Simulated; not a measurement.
# What other settings do to the phonons of WC (Fm-3m), part 2 of 2

Which inputs matter for the phonons of WC (Fm-3m), and which break the run?

DFT PBEsol, scalar-relativistic, plane waves, PAW.

So far, highest frequency on the path or at a solved wavevector (cm⁻¹): step 3 (phonons on a q mesh) 690; step 4 (q mesh 2×2×2, other threshold) 690.

## Step 5: Test: a typed displacement of 0.03 Å

The change under test: a typed displacement of 0.03 Å. A short step drowns in force noise and a long one picks up anharmonic terms. Against the base run the input also has finite displacements, to which this key belongs, in place of linear response, in a 2×2×2 supercell.

Contents of input.yaml:

```yaml
crystal:
  lattice:
    - [0.0, 2.1726318679, 2.1726318679]
    - [2.1726318679, 0.0, 2.1726318679]
    - [2.1726318679, 2.1726318679, 0.0]
  atoms:
    - { symbol: W, position: [0.0, 0.0, 0.0] }
    - { symbol: C, position: [0.5, 0.5, 0.5] }
kpoints:
  mp_grid: { grid: [16, 16, 16] }
hamiltonian:
  xc: pbesol
scf:
  occupations: { method: methfessel_paxton, width: 0.15 }
output:
  eigenvalues: true
phonons:
  method: fd
  supercell: [2, 2, 2]
  temperatures: { t_max: 1000, t_step: 50 }
  qpath:
    path:
      - [[0.0, 0.0, 0.0], [0.5, 0.0, 0.5], [0.625, 0.25, 0.625]]
      - [[0.375, 0.375, 0.75], [0.0, 0.0, 0.0], [0.5, 0.5, 0.5], [0.5, 0.25, 0.75], [0.5, 0.0, 0.5]]
    npoints: 10
  amplitude: 0.03
```

The run is started by

```
dft run input.yaml --threads 4 --pin off --max-ram 7168MiB --backend cpu --events-out ev --progress --plain --runs-dir out
```

Numbers of over 12 decimals in the logs are rounded to 6 here.

What it wrote:

```text
Engine: dft, aarch64-unknown-linux-gnu
Pseudopotentials: kind: paw
Pseudopotential: W, paw, valence charge 14, recommended cutoff 420 eV (normal), W.paw
Pseudopotential: C, paw, valence charge 4, recommended cutoff 420 eV (normal), C.paw
Functional definition: PBEsol
  exchange = pbesol_x
  correlation = pbesol_c
Crystal: 16 atoms, lattice volume = 164.089 Å³
Basis set: ecut = 420 eV, 3143 PW (Γ), exchange–correlation on 90×90×90 points (8 copies of the dense FFT grid, shifted against one another)
Bands: 92, of which v1, the nominal top of the filled ones, is band 72 counted from 1 (71 counted from 0)
Symmetry: 384 space group operations
k-points: 29 of 512
Non-local potential: W, projectors of the file, l = 0: 3, l = 1: 2, l = 2: 2, l = 3: 1
Non-local potential: C, projectors of the file, l = 0: 2, l = 1: 2, l = 2: 1
PAW form: soft (Blöchl's): semilocal exchange-correlation on the pseudo side does not see the compensation charge
PAW frozen core: W, regenerated for the run's functional, and the local potential with it (the file was generated under x = pbe(κ = 0.804, μ = 0.219515), c = pbe(β = 0.066725))
PAW frozen core: C, regenerated for the run's functional, and the local potential with it (the file was generated under x = pbe(κ = 0.804, μ = 0.219515), c = pbe(β = 0.066725))
PAW one-centre angular grid: W, 590 points (default); XC on 64 Gauss nodes
PAW one-centre angular grid: C, 110 points (default); XC on 64 Gauss nodes
Initial density: handed on by an earlier stage of this run
Initial wavefunctions: those handed on with the density
Functional: x = pbesol(κ = 0.804, μ = 0.123457), c = pbesol(β = 0.046)
SCF iter   1: F=—  HF=-84022.604883 eV  |F-HF|=—  |Δ(HF+E_count)|=         —  Δρ=2.52e-7  dr2=4.61e-11  ethr=6.94e-12  ⟨swp⟩=3.0  Hψ=6724  notcnv=0
preconditioner: auto → Kerker (q_TF=auto, 2.670 Å⁻¹)  [metal: Δε(μ)=0.012 eV  Ē_g=8.426 eV  σ=0.150 eV  W_gap=0.07  n_scr=58 (ndim 8)  ℏωp=25.9 eV  f_vac=0.000  D(μ)=8.76/eV (n_scr^D=64)]
SCF iter   2: F=-84022.604883 eV  HF=-84022.604883 eV  |F-HF|=1.46e-11  |Δ(HF+E_count)|=  4.37e-11  S|Δr|=    0.00e0  Δρ=1.30e-7  dr2=1.08e-11  ethr=1.00e-12  ⟨swp⟩=2.8  Hψ=5352  notcnv=0
SCF 1 converged in 2 iterations: F = -84022.604883 eV  dr2 = 1.08e-11
[...]
Bands: 13, of which v1, the nominal top of the filled ones, is band 9 counted from 1 (8 counted from 0)
Symmetry: 48 space group operations
k-points: 145 of 4096
[...]
eigensolver tolerance schedule: the retry pair's looser diagonalisation over-reported the residual by 264574.49 of it (diagonalisation noise at an unbounded share of the residual, at the tolerance the schedule requests for it); recorded, not acted on — ethr = c·dr2/N_el stays at c = 1.0e-1
[...]
SCF 2 converged in 2 iterations: F = -10502.825610 eV  dr2 = 1.29e-11
[...]
phonons: the bands overlap, so this run is a metal and interpolates without the dipole-dipole term. If the crystal is really an insulator or semiconductor, its LO-TO splitting is missing
Symmetry: 8 space group operations
k-points: 59 of 512 (time reversal used)
[...]
SCF 3 converged in 7 iterations: F = -84022.601991 eV  dr2 = 2.60e-11
[...]
SCF 4 converged in 7 iterations: F = -84022.598240 eV  dr2 = 4.46e-11
[...]
the harmonic batch is solved at displacements of 0.015 Å and a dr2 threshold of 1.0e-9 eV too, to whose constants those of the typed 0.03 Å and 1.0e-9 eV are held (scf.occupations.method, Limitations)
[...]
SCF 5 converged in 2 iterations: F = -84022.604883 eV  dr2 = 1.08e-11
[...]
```

The job ended after 60 s (4 threads of Arm Neoverse V2, shared host; peak memory 1.1 GiB).

The run was cut off at the time limit after its SCF cycle had converged; no result of it is taken.

The program's message: “Warning: RAYON_”

## Step 6: Test: a typed displacement of 0.08 Å

The change under test: a typed displacement of 0.08 Å. A short step drowns in force noise and a long one picks up anharmonic terms. Against the base run the input also has finite displacements, to which this key belongs, in place of linear response, in a 2×2×2 supercell.

input.yaml: that of step 5 with these lines changed.

```diff
@@ -25,2 +25,2 @@
     npoints: 10
-  amplitude: 0.03
+  amplitude: 0.08
```

What it wrote:

```text
Engine: dft, aarch64-unknown-linux-gnu
Pseudopotentials: kind: paw
Pseudopotential: W, paw, valence charge 14, recommended cutoff 420 eV (normal), W.paw
Pseudopotential: C, paw, valence charge 4, recommended cutoff 420 eV (normal), C.paw
Functional definition: PBEsol
  exchange = pbesol_x
  correlation = pbesol_c
Crystal: 16 atoms, lattice volume = 164.089 Å³
Basis set: ecut = 420 eV, 3143 PW (Γ), exchange–correlation on 90×90×90 points (8 copies of the dense FFT grid, shifted against one another)
Bands: 92, of which v1, the nominal top of the filled ones, is band 72 counted from 1 (71 counted from 0)
Symmetry: 384 space group operations
k-points: 29 of 512
Non-local potential: W, projectors of the file, l = 0: 3, l = 1: 2, l = 2: 2, l = 3: 1
Non-local potential: C, projectors of the file, l = 0: 2, l = 1: 2, l = 2: 1
PAW form: soft (Blöchl's): semilocal exchange-correlation on the pseudo side does not see the compensation charge
PAW frozen core: W, regenerated for the run's functional, and the local potential with it (the file was generated under x = pbe(κ = 0.804, μ = 0.219515), c = pbe(β = 0.066725))
PAW frozen core: C, regenerated for the run's functional, and the local potential with it (the file was generated under x = pbe(κ = 0.804, μ = 0.219515), c = pbe(β = 0.066725))
PAW one-centre angular grid: W, 590 points (default); XC on 64 Gauss nodes
PAW one-centre angular grid: C, 110 points (default); XC on 64 Gauss nodes
Initial density: handed on by an earlier stage of this run
Initial wavefunctions: those handed on with the density
Functional: x = pbesol(κ = 0.804, μ = 0.123457), c = pbesol(β = 0.046)
SCF iter   1: F=—  HF=-84022.604883 eV  |F-HF|=—  |Δ(HF+E_count)|=         —  Δρ=2.52e-7  dr2=4.61e-11  ethr=6.94e-12  ⟨swp⟩=3.0  Hψ=6724  notcnv=0
preconditioner: auto → Kerker (q_TF=auto, 2.670 Å⁻¹)  [metal: Δε(μ)=0.012 eV  Ē_g=8.426 eV  σ=0.150 eV  W_gap=0.07  n_scr=58 (ndim 8)  ℏωp=25.9 eV  f_vac=0.000  D(μ)=8.76/eV (n_scr^D=64)]
SCF iter   2: F=-84022.604883 eV  HF=-84022.604883 eV  |F-HF|=1.46e-11  |Δ(HF+E_count)|=  4.37e-11  S|Δr|=    0.00e0  Δρ=1.30e-7  dr2=1.08e-11  ethr=1.00e-12  ⟨swp⟩=2.8  Hψ=5352  notcnv=0
SCF 1 converged in 2 iterations: F = -84022.604883 eV  dr2 = 1.08e-11
[...]
Bands: 13, of which v1, the nominal top of the filled ones, is band 9 counted from 1 (8 counted from 0)
Symmetry: 48 space group operations
k-points: 145 of 4096
[...]
eigensolver tolerance schedule: the retry pair's looser diagonalisation over-reported the residual by 264574.49 of it (diagonalisation noise at an unbounded share of the residual, at the tolerance the schedule requests for it); recorded, not acted on — ethr = c·dr2/N_el stays at c = 1.0e-1
[...]
SCF 2 converged in 2 iterations: F = -10502.825610 eV  dr2 = 1.29e-11
[...]
phonons: the bands overlap, so this run is a metal and interpolates without the dipole-dipole term. If the crystal is really an insulator or semiconductor, its LO-TO splitting is missing
Symmetry: 8 space group operations
k-points: 59 of 512 (time reversal used)
[...]
SCF 3 converged in 8 iterations: F = -84022.583397 eV  dr2 = 5.39e-12
[...]
SCF 4 converged in 8 iterations: F = -84022.557326 eV  dr2 = 6.80e-12
the harmonic batch is solved at displacements of 0.04 Å and a dr2 threshold of 1.0e-9 eV too, to whose constants those of the typed 0.08 Å and 1.0e-9 eV are held (scf.occupations.method, Limitations)
[...]
SCF 5 converged in 2 iterations: F = -84022.604883 eV  dr2 = 1.08e-11
[...]
```

Run time: 60 s. Hardware: 4 threads; peak memory 1.1 GiB.

The run was cut off at its time limit.

The program's message: “Warning: RAYON_”

## Step 7: Test: Fermi-Dirac smearing 0.025 eV

The change under test: Fermi-Dirac smearing 0.025 eV. Smearing changes how the states near the Fermi level or the gap screen a displacement. Against the base run the input also has a 2×2×2 q mesh.

input.yaml, the sections that differ from step 6:

```yaml
scf:
  occupations: { method: fermi_dirac, width: 0.025 }
phonons:
  method: dfpt
  qmesh: [2, 2, 2]
  temperatures: { t_max: 1000, t_step: 50 }
  qpath:
    path:
      - [[0.0, 0.0, 0.0], [0.5, 0.0, 0.5], [0.625, 0.25, 0.625]]
      - [[0.375, 0.375, 0.75], [0.0, 0.0, 0.0], [0.5, 0.5, 0.5], [0.5, 0.25, 0.75], [0.5, 0.0, 0.5]]
    npoints: 10
# crystal, kpoints, hamiltonian, output: as in step 6
```

What it wrote:

```text
[...]
Crystal: 2 atoms, lattice volume = 20.511 Å³
Basis set: ecut = 420 eV, 411 PW (Γ), exchange–correlation on 48×48×48 points (8 copies of the dense FFT grid, shifted against one another)
Bands: 13, of which v1, the nominal top of the filled ones, is band 9 counted from 1 (8 counted from 0)
Symmetry: 48 space group operations
k-points: 145 of 4096
[...]
SCF iter   1: F=—  HF=-10502.828293 eV  |F-HF|=—  |Δ(HF+E_count)|=         —  Δρ=6.87e-3  dr2=8.33e-3  ethr=1.77e-3  ⟨swp⟩=5.9  Hψ=21315  notcnv=0  defer=63
[...]
SCF iter   8: F=-10502.826490 eV  HF=-10502.826490 eV  |F-HF|=1.82e-12  |Δ(HF+E_count)|=  1.82e-12  Δρ=6.07e-8  dr2=3.64e-13  ethr=1.00e-12  ⟨swp⟩=4.8  Hψ=7281  notcnv=0
SCF 1 converged in 8 iterations: F = -10502.826490 eV  dr2 = 3.64e-13
[...]
SCF iter   7: F=-10502.826490 eV  HF=-10502.826490 eV  |F-HF|=1.82e-12  |Δ(HF+E_count)|=  1.82e-12  Δρ=6.78e-9  dr2=6.58e-15  ethr=1.00e-12  ⟨swp⟩=1.0  Hψ=4350  notcnv=0
SCF 2 converged in 7 iterations: F = -10502.826490 eV  dr2 = 6.58e-15
[...]
SCF converged after 8 iterations
Free energy (F): -10502.826490 eV
[...]
Internal energy: -10502.823971 eV  (E = F + TS)
E sigma→0 (E₀):  -10502.825230 eV
Entropy (-TS):   -0.002519 eV (-1.260 meV/atom)
Fermi energy:    22.348785 eV
[...]
--- Band table (eV; the first three rows and the last of 145) ---
  k-point 0: bands = [... 5 lower, 19.4297, 19.4297, 19.4297, 21.2271, 21.2271, 21.2271, 21.2989, 21.2989, ... 4 higher]
  k-point 1: bands = [... 5 lower, 19.0203, 19.3434, 19.3434, 20.2416, 20.2416, 21.4100, 22.5939, 22.5939, ... 4 higher]
  k-point 2: bands = [... 5 lower, 18.1238, 18.6345, 18.6345, 20.1523, 20.1523, 21.7110, 24.0505, 24.0505, ... 4 higher]
  k-point 144: bands = [... 5 lower, 15.8301, 16.1065, 16.1065, 22.8087, 22.8087, 24.6970, 25.9144, 27.4806, ... 4 higher]
[...]
ASR residual: 3.715e-4 → 0.000e0 eV/Å²; symmetrization residual: 8.970e-8 eV/Å²
  ASR residual per site (eV/Å²): 3.72e-4 1.65e-5
  Γ frequencies (cm⁻¹): 0.00 0.00 0.00 413.51 413.51 413.51
--- Phonons (arbitrary-q DFPT): 3 irreducible q on the 2×2×2 mesh ---
[...]
interpolated dispersion: 62 rows × 6 modes
[...]
```

The job ended after 35 s (4 threads; peak memory 1.1 GiB).

This step gave:

| Property | Result |
| --- | --- |
| sum-rule residual before enforcement | 3.72e-4 eV/Å² |
| lowest frequency on the path | -155.7 cm⁻¹ |
| highest frequency on the path or at a solved wavevector | 685.1 cm⁻¹ |
| highest optical mode at the zone centre (no LO-TO term) | 413.5 cm⁻¹ |
| lowest optical zone-centre mode | 413.5 cm⁻¹ |
| lowest mode on the q mesh (acoustic modes at Γ apart) | -155.8 cm⁻¹ |

Frequencies (cm⁻¹) solved at each irreducible wavevector; negative means imaginary. Frequencies by wavevector, by row:

| q in reciprocal lattice units | star | mode 1 | mode 2 | mode 3 | mode 4 | mode 5 | mode 6 |
| --- | --- | --- | --- | --- | --- | --- | --- |
| 0 0 0 | 1 | 0 | 0 | 0 | 413.5 | 413.5 | 413.5 |
| 0 0 -0.5 | 4 | 49.9 | 49.9 | 137.4 | 619 | 619 | 685 |
| 0 -0.5 -0.5 | 3 | -155.8 | 47 | 47 | 537.5 | 552.5 | 552.5 |

Patterns of degenerate modes are one choice out of their space. Modes at Γ, with each element's share of the kinetic energy:

| mode | frequency (cm⁻¹) | symmetry | W % | C % |
| --- | --- | --- | --- | --- |
| 1 | 0.0 | acoustic | 94 | 6 |
| 2 | 0.0 | acoustic | 94 | 6 |
| 3 | 0.0 | acoustic | 94 | 6 |
| 4 | 413.5 | T1u | 6 | 94 |
| 5 | 413.5 | T1u | 6 | 94 |
| 6 | 413.5 | T1u | 6 | 94 |

With Fermi-Dirac smearing 0.025 eV the modes at Γ move by up to 0.5 cm⁻¹.

## Step 8: What came out

| Quantity | Value |
| --- | --- |
| highest optical mode at the zone centre (no LO-TO term), base | 413 cm⁻¹ |
| lowest optical zone-centre mode, base | 413 cm⁻¹ |
| highest optical mode at the zone centre (no LO-TO term), SCF threshold 0.001 eV | 413 cm⁻¹ |
| lowest optical zone-centre mode, SCF threshold 0.001 eV | 413 cm⁻¹ |
| highest optical mode at the zone centre (no LO-TO term), Fermi-Dirac smearing 0.025 eV | 414 cm⁻¹ |
| lowest optical zone-centre mode, Fermi-Dirac smearing 0.025 eV | 414 cm⁻¹ |

With SCF threshold 0.001 eV the modes at Γ move by less than 0.1 cm⁻¹. The program converged the ground state far past the typed threshold, as a response run does, so the frequencies hardly move; the sum-rule residuals can still show it. With a typed displacement of 0.03 Å the run was stopped at its time limit after 60 s, which says nothing on the setting. With a typed displacement of 0.08 Å the run was stopped at its time limit after 60 s, which says nothing on the setting. With Fermi-Dirac smearing 0.025 eV the modes at Γ move by up to 0.5 cm⁻¹. The base run itself has imaginary modes: it ran to its end, but the structure is not a minimum. With no gap, or one that is small against the smearing, the frequencies hang on the k mesh and the smearing, most of all near Kohn anomalies. Spin-orbit coupling is left out, which can matter for the heavy elements here. These are harmonic frequencies at zero temperature: anharmonic shifts, linewidths and thermal expansion are left out.

[Logs are printed without paths, hosts, clocks, repeated set-up lines and the standing remarks that a program may print on its own settings, such as how far it seeks lower states.]

[Hosts, paths, dates, database ids (printed as entryN), source tags and the programs' standing remarks are cut or masked in the printed files.]
